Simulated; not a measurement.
# TlBr (Fm-3m): a volume series of phonon spectra, part 4 of 5

Which modes of TlBr drive its thermal expansion? The starting cell is a computed one from a database.

DFT LDA, scalar-relativistic, plane waves, PAW.

So far, highest frequency (cm⁻¹): step 6 (phonons, V/V0 1) 114.

### Step 9. Single point at a scaled cell, V/V0 0.985

Symmetry fixes every atom, so a single point at the scaled cell gives the energy and pressure of this member.

The cell differs from the one that the last finished run ended in (a 4.563 → 4.518 Å, b 4.563 → 4.518 Å, c 4.563 → 4.518 Å).

Contents of input.yaml:

```yaml
crystal:
  lattice:
    - [0.0, 3.1946691336, 3.1946691336]
    - [3.1946691336, 0.0, 3.1946691336]
    - [3.1946691336, 3.1946691336, 0.0]
  atoms:
    - { symbol: Tl, position: [0.0, 0.0, 0.0] }
    - { symbol: Br, position: [0.5, 0.5, 0.5] }
kpoints:
  mp_grid: { grid: [8, 8, 8] }
hamiltonian:
  xc: lda
scf:
  occupations: { method: fixed }
output:
  forces: true
  stress: true
  eigenvalues: true
```

Run with:

```bash
> dft run input.yaml --threads 2 --pin off --max-ram 5120MiB --backend cpu --events-out ev --progress --plain --runs-dir out
```

Numbers of over 12 decimals in the logs are rounded to 6 here.

The program printed:

```text
[...]
Crystal: 2 atoms, lattice volume = 65.209 Å³
Basis set: ecut = 420 eV, 1243 PW (Γ)
Bands: 14, of which v1, the nominal top of the filled ones, is band 10 counted from 1 (9 counted from 0)
Symmetry: 48 space group operations
[...]
k-points: 29 of 512
[...]
P = ⅓ Tr σ = 0.4042 GPa (4.042 kbar)
--- Band table (eV; the first three rows and the last of 29) ---
  k-point 0: bands = [... 6 lower, 0.4449, 2.8203, 2.8203, 2.8203, 11.3155, 11.3155, 11.3155, 12.7799]
  k-point 1: bands = [... 6 lower, 0.1390, 2.8536, 2.8536, 3.1901, 10.0546, 10.6966, 10.6966, 12.6136]
  k-point 2: bands = [... 6 lower, -0.4090, 2.9392, 2.9392, 3.9309, 8.4190, 9.7303, 9.7303, 12.6123]
  k-point 28: bands = [... 6 lower, 0.0053, 1.5795, 1.5795, 3.9672, 8.5741, 9.9294, 9.9294, 13.8727]
[key lines of the parts left out:]
SCF converged after 6 iterations
Free energy (F): -13841.887970 eV
Fermi energy:    5.116421 eV
```

Elapsed: 0.91 s, on 2 threads of Arm Neoverse V1, shared host; peak memory 0.3 GiB; 1.6 s of CPU time.

The run ends at a pressure of 0.40 GPa.

### Step 10. Lattice dynamics at this volume, V/V0 0.985

Phonons at this volume give one point of F(V, T); meshes stay fixed along the series.

input.yaml, the sections that differ from step 9:

```yaml
output:
  eigenvalues: true
phonons:
  method: dfpt
  dielectric: true
  rigid_motions: translations
  qmesh: [4, 4, 4]
  temperatures: { t_max: 1000, t_step: 50 }
  qpath:
    path:
      - [[0.0, 0.0, 0.0], [0.5, 0.0, 0.5], [0.625, 0.25, 0.625]]
      - [[0.375, 0.375, 0.75], [0.0, 0.0, 0.0], [0.5, 0.5, 0.5], [0.5, 0.25, 0.75], [0.5, 0.0, 0.5]]
    npoints: 10
# crystal, kpoints, hamiltonian, scf: as in step 9
```

The program printed:

```text
[...]
Crystal: 2 atoms, lattice volume = 65.209 Å³
Basis set: ecut = 420 eV, 1243 PW (Γ), exchange–correlation on 64×64×64 points (8 copies of the dense FFT grid, shifted against one another)
Bands: 14, of which v1, the nominal top of the filled ones, is band 10 counted from 1 (9 counted from 0)
Symmetry: 48 space group operations
k-points: 59 of 512 (irreducible under 8 space group operations, time reversal used)
[...]
optical modes at Γ + LO–TO along q̂ = [0.0000, 1.0000, 0.0000]:
      ω (cm⁻¹)  modes    IR ((D/Å)²/amu)
         70.92      2             3.2253
        116.57      1             1.6127
  optical modes at Γ + LO–TO along q̂ = [0.0000, 0.0000, 1.0000]:
      ω (cm⁻¹)  modes    IR ((D/Å)²/amu)
         70.92      2             3.2253
        116.57      1             1.6127
--- Phonons (arbitrary-q DFPT): 8 irreducible q on the 4×4×4 mesh ---
[...]
interpolated dispersion: 63 rows × 6 modes
[...]
[key lines of the parts left out:]
SCF converged after 7 iterations
Free energy (F): -13841.887970 eV
Fermi energy:    5.116411 eV
```

The job ended after 3.4 min (2 threads; peak memory 1.1 GiB; 6.7 min of CPU time).

No mode is imaginary beyond numerical noise at the solved wavevectors. The highest zone-centre mode (no LO–TO term) moved by +5.0 % for a volume change of -1.5 %.

### Step 11. Single point at a scaled cell, V/V0 1.03

Symmetry fixes every atom, so a single point at the scaled cell gives the energy and pressure of this member.

The cell differs from the one that the last finished run ended in (a 4.518 → 4.586 Å, b 4.518 → 4.586 Å, c 4.518 → 4.586 Å).

input.yaml, the sections that differ from step 10:

```yaml
crystal:
  lattice:
    - [0.0, 3.2425963071, 3.2425963071]
    - [3.2425963071, 0.0, 3.2425963071]
    - [3.2425963071, 3.2425963071, 0.0]
  atoms:
    - { symbol: Tl, position: [0.0, 0.0, 0.0] }
    - { symbol: Br, position: [0.5, 0.5, 0.5] }
output:
  forces: true
  stress: true
  eigenvalues: true
# kpoints, hamiltonian, scf: as in step 10
# phonons: removed
```

The program printed:

```text
[...]
Crystal: 2 atoms, lattice volume = 68.188 Å³
Basis set: ecut = 420 eV, 1363 PW (Γ)
Bands: 14, of which v1, the nominal top of the filled ones, is band 10 counted from 1 (9 counted from 0)
Symmetry: 48 space group operations
[...]
k-points: 29 of 512
[...]
P = ⅓ Tr σ = -0.7310 GPa (-7.310 kbar)
--- Band table (eV; the first three rows and the last of 29) ---
  k-point 0: bands = [... 6 lower, -0.0638, 2.4395, 2.4395, 2.4395, 10.6358, 10.6358, 10.6358, 12.2695]
  k-point 1: bands = [... 6 lower, -0.3169, 2.4682, 2.4682, 2.7552, 9.4427, 10.0751, 10.0751, 12.0793]
  k-point 2: bands = [... 6 lower, -0.7899, 2.5418, 2.5418, 3.4159, 7.8692, 9.1737, 9.1737, 12.0638]
  k-point 28: bands = [... 6 lower, -0.3910, 1.2847, 1.2847, 3.4460, 8.0395, 9.3313, 9.3313, 13.2514]
[key lines of the parts left out:]
SCF converged after 6 iterations
Free energy (F): -13841.884471 eV
Fermi energy:    4.478597 eV
```

Elapsed: 0.98 s, on 2 threads; peak memory 0.31 GiB.

The run ends at a pressure of -0.73 GPa.

### Step 12. Lattice dynamics at this volume, V/V0 1.03

Phonons at this volume give one point of F(V, T); meshes stay fixed along the series.

input.yaml, the sections that differ from step 11:

```yaml
output:
  eigenvalues: true
phonons:
  method: dfpt
  dielectric: true
  rigid_motions: translations
  qmesh: [4, 4, 4]
  temperatures: { t_max: 1000, t_step: 50 }
  qpath:
    path:
      - [[0.0, 0.0, 0.0], [0.5, 0.0, 0.5], [0.625, 0.25, 0.625]]
      - [[0.375, 0.375, 0.75], [0.0, 0.0, 0.0], [0.5, 0.5, 0.5], [0.5, 0.25, 0.75], [0.5, 0.0, 0.5]]
    npoints: 10
# crystal, kpoints, hamiltonian, scf: as in step 11
```

The program printed:

```text
[...]
Crystal: 2 atoms, lattice volume = 68.188 Å³
Basis set: ecut = 420 eV, 1363 PW (Γ), exchange–correlation on 64×64×64 points (8 copies of the dense FFT grid, shifted against one another)
Bands: 14, of which v1, the nominal top of the filled ones, is band 10 counted from 1 (9 counted from 0)
Symmetry: 48 space group operations
k-points: 59 of 512 (irreducible under 8 space group operations, time reversal used)
[...]
optical modes at Γ + LO–TO along q̂ = [0.0000, 1.0000, 0.0000]:
      ω (cm⁻¹)  modes    IR ((D/Å)²/amu)
         60.75      2             3.1093
        110.23      1             1.5547
  optical modes at Γ + LO–TO along q̂ = [0.0000, 0.0000, 1.0000]:
      ω (cm⁻¹)  modes    IR ((D/Å)²/amu)
         60.75      2             3.1093
        110.23      1             1.5547
--- Phonons (arbitrary-q DFPT): 8 irreducible q on the 4×4×4 mesh ---
[...]
interpolated dispersion: 63 rows × 6 modes
[...]
[key lines of the parts left out:]
SCF converged after 7 iterations
Free energy (F): -13841.884470 eV
Fermi energy:    4.478580 eV
```

The job ended after 3.6 min (2 threads; peak memory 1.1 GiB).

No mode is imaginary beyond numerical noise at the solved wavevectors. The highest zone-centre mode (no LO–TO term) moved by -10.0 % for a volume change of +3.0 %.

### Step 13. A cell at another volume, V/V0 0.97

Symmetry fixes every atom, so a single point at the scaled cell gives the energy and pressure of this member.

The cell differs from the one that the last finished run ended in (a 4.586 → 4.495 Å, b 4.586 → 4.495 Å, c 4.586 → 4.495 Å).

input.yaml, the sections that differ from step 12:

```yaml
crystal:
  lattice:
    - [0.0, 3.1783695177, 3.1783695177]
    - [3.1783695177, 0.0, 3.1783695177]
    - [3.1783695177, 3.1783695177, 0.0]
  atoms:
    - { symbol: Tl, position: [0.0, 0.0, 0.0] }
    - { symbol: Br, position: [0.5, 0.5, 0.5] }
output:
  forces: true
  stress: true
  eigenvalues: true
# kpoints, hamiltonian, scf: as in step 12
# phonons: removed
```

The program printed:

```text
[...]
Crystal: 2 atoms, lattice volume = 64.216 Å³
Basis set: ecut = 420 eV, 1243 PW (Γ)
Bands: 14, of which v1, the nominal top of the filled ones, is band 10 counted from 1 (9 counted from 0)
Symmetry: 48 space group operations
[...]
k-points: 29 of 512
[...]
P = ⅓ Tr σ = 0.8558 GPa (8.558 kbar)
--- Band table (eV; the first three rows and the last of 29) ---
  k-point 0: bands = [... 6 lower, 0.6259, 2.9558, 2.9558, 2.9558, 11.5555, 11.5555, 11.5555, 12.9604]
  k-point 1: bands = [... 6 lower, 0.2999, 2.9909, 2.9909, 3.3460, 10.2699, 10.9154, 10.9154, 12.8030]
  k-point 2: bands = [... 6 lower, -0.2753, 3.0811, 3.0811, 4.1152, 8.6135, 9.9263, 9.9263, 12.8064]
  k-point 28: bands = [... 6 lower, 0.1439, 1.6843, 1.6843, 4.1538, 8.7633, 10.1399, 10.1399, 14.0936]
[key lines of the parts left out:]
SCF converged after 6 iterations
Free energy (F): -13841.884092 eV
Fermi energy:    5.344334 eV
```

Elapsed: 0.87 s, on 2 threads; peak memory 0.3 GiB; 1.6 s of CPU time.

The run ends at a pressure of 0.86 GPa.

### Step 14. Lattice dynamics at this volume, V/V0 0.97

Phonons at this volume give one point of F(V, T); meshes stay fixed along the series.

input.yaml, the sections that differ from step 13:

```yaml
output:
  eigenvalues: true
phonons:
  method: dfpt
  dielectric: true
  rigid_motions: translations
  qmesh: [4, 4, 4]
  temperatures: { t_max: 1000, t_step: 50 }
  qpath:
    path:
      - [[0.0, 0.0, 0.0], [0.5, 0.0, 0.5], [0.625, 0.25, 0.625]]
      - [[0.375, 0.375, 0.75], [0.0, 0.0, 0.0], [0.5, 0.5, 0.5], [0.5, 0.25, 0.75], [0.5, 0.0, 0.5]]
    npoints: 10
# crystal, kpoints, hamiltonian, scf: as in step 13
```

The program printed:

```text
[...]
Crystal: 2 atoms, lattice volume = 64.216 Å³
Basis set: ecut = 420 eV, 1243 PW (Γ), exchange–correlation on 64×64×64 points (8 copies of the dense FFT grid, shifted against one another)
Bands: 14, of which v1, the nominal top of the filled ones, is band 10 counted from 1 (9 counted from 0)
Symmetry: 48 space group operations
k-points: 59 of 512 (irreducible under 8 space group operations, time reversal used)
[...]
optical modes at Γ + LO–TO along q̂ = [0.0000, 1.0000, 0.0000]:
      ω (cm⁻¹)  modes    IR ((D/Å)²/amu)
         74.34      2             3.2671
        118.76      1             1.6335
  optical modes at Γ + LO–TO along q̂ = [0.0000, 0.0000, 1.0000]:
      ω (cm⁻¹)  modes    IR ((D/Å)²/amu)
         74.34      2             3.2671
        118.76      1             1.6335
--- Phonons (arbitrary-q DFPT): 8 irreducible q on the 4×4×4 mesh ---
[...]
interpolated dispersion: 63 rows × 6 modes
[...]
[key lines of the parts left out:]
SCF converged after 7 iterations
Free energy (F): -13841.884091 eV
Fermi energy:    5.344326 eV
```

The job ended after 3.3 min (2 threads; peak memory 1.1 GiB; 6.5 min of CPU time).

No mode is imaginary beyond numerical noise at the solved wavevectors. The highest zone-centre mode (no LO–TO term) moved by +10.1 % for a volume change of -3.0 %.

### Step 15. A cell at another volume, V/V0 1.05

Symmetry fixes every atom, so a single point at the scaled cell gives the energy and pressure of this member.

The cell differs from the one that the last finished run ended in (a 4.495 → 4.615 Å, b 4.495 → 4.615 Å, c 4.495 → 4.615 Å).

input.yaml, the sections that differ from step 14:

```yaml
crystal:
  lattice:
    - [0.0, 3.2634495895, 3.2634495895]
    - [3.2634495895, 0.0, 3.2634495895]
    - [3.2634495895, 3.2634495895, 0.0]
  atoms:
    - { symbol: Tl, position: [0.0, 0.0, 0.0] }
    - { symbol: Br, position: [0.5, 0.5, 0.5] }
output:
  forces: true
  stress: true
  eigenvalues: true
# kpoints, hamiltonian, scf: as in step 14
# phonons: removed
```

The program printed:

```text
[...]
Crystal: 2 atoms, lattice volume = 69.512 Å³
Basis set: ecut = 420 eV, 1363 PW (Γ)
Bands: 14, of which v1, the nominal top of the filled ones, is band 10 counted from 1 (9 counted from 0)
Symmetry: 48 space group operations
[...]
k-points: 29 of 512
[...]
P = ⅓ Tr σ = -1.1450 GPa (-11.450 kbar)
--- Band table (eV; the first three rows and the last of 29) ---
  k-point 0: bands = [... 6 lower, -0.2748, 2.2817, 2.2817, 2.2817, 10.3518, 10.3518, 10.3518, 12.0568]
  k-point 1: bands = [... 6 lower, -0.5076, 2.3085, 2.3085, 2.5764, 9.1862, 9.8146, 9.8146, 11.8567]
  k-point 2: bands = [... 6 lower, -0.9501, 2.3775, 2.3775, 3.2039, 7.6399, 8.9405, 8.9405, 11.8350]
  k-point 28: bands = [... 6 lower, -0.5585, 1.1625, 1.1625, 3.2315, 7.8166, 9.0804, 9.0804, 12.9937]
[key lines of the parts left out:]
SCF converged after 6 iterations
Free energy (F): -13841.876686 eV
Fermi energy:    4.215640 eV
```

The job ended after 0.97 s (2 threads; peak memory 0.3 GiB; 1.8 s of CPU time).

The run ends at a pressure of -1.14 GPa.

### Step 16. Phonons, V/V0 1.05

Phonons at this volume give one point of F(V, T); meshes stay fixed along the series.

input.yaml, the sections that differ from step 15:

```yaml
output:
  eigenvalues: true
phonons:
  method: dfpt
  dielectric: true
  rigid_motions: translations
  qmesh: [4, 4, 4]
  temperatures: { t_max: 1000, t_step: 50 }
  qpath:
    path:
      - [[0.0, 0.0, 0.0], [0.5, 0.0, 0.5], [0.625, 0.25, 0.625]]
      - [[0.375, 0.375, 0.75], [0.0, 0.0, 0.0], [0.5, 0.5, 0.5], [0.5, 0.25, 0.75], [0.5, 0.0, 0.5]]
    npoints: 10
# crystal, kpoints, hamiltonian, scf: as in step 15
```

The program printed:

```text
[...]
Crystal: 2 atoms, lattice volume = 69.512 Å³
Basis set: ecut = 420 eV, 1363 PW (Γ), exchange–correlation on 64×64×64 points (8 copies of the dense FFT grid, shifted against one another)
Bands: 14, of which v1, the nominal top of the filled ones, is band 10 counted from 1 (9 counted from 0)
Symmetry: 48 space group operations
k-points: 59 of 512 (irreducible under 8 space group operations, time reversal used)
[...]
optical modes at Γ + LO–TO along q̂ = [0.0000, 1.0000, 0.0000]:
      ω (cm⁻¹)  modes    IR ((D/Å)²/amu)
         56.23      2             3.0618
        107.54      1             1.5309
  optical modes at Γ + LO–TO along q̂ = [0.0000, 0.0000, 1.0000]:
      ω (cm⁻¹)  modes    IR ((D/Å)²/amu)
         56.23      2             3.0618
        107.54      1             1.5309
--- Phonons (arbitrary-q DFPT): 8 irreducible q on the 4×4×4 mesh ---
[...]
interpolated dispersion: 63 rows × 6 modes
[...]
[key lines of the parts left out:]
SCF converged after 7 iterations
Free energy (F): -13841.876686 eV
Fermi energy:    4.215604 eV
```

The job ended after 3.7 min (2 threads; peak memory 1.2 GiB).

[end of part 4 of 5]

[Logs are printed without paths, hosts, clocks, repeated set-up lines and the standing remarks that a program may print on its own settings, such as how far it seeks lower states.]

[Hosts, paths, dates, database ids (printed as entryN), source tags and the programs' standing remarks are cut or masked in the printed files.]

[A step with changed settings may run another functional than the one named; its input shows which.]

[Of the runs on displaced cells, only some may be shown.]
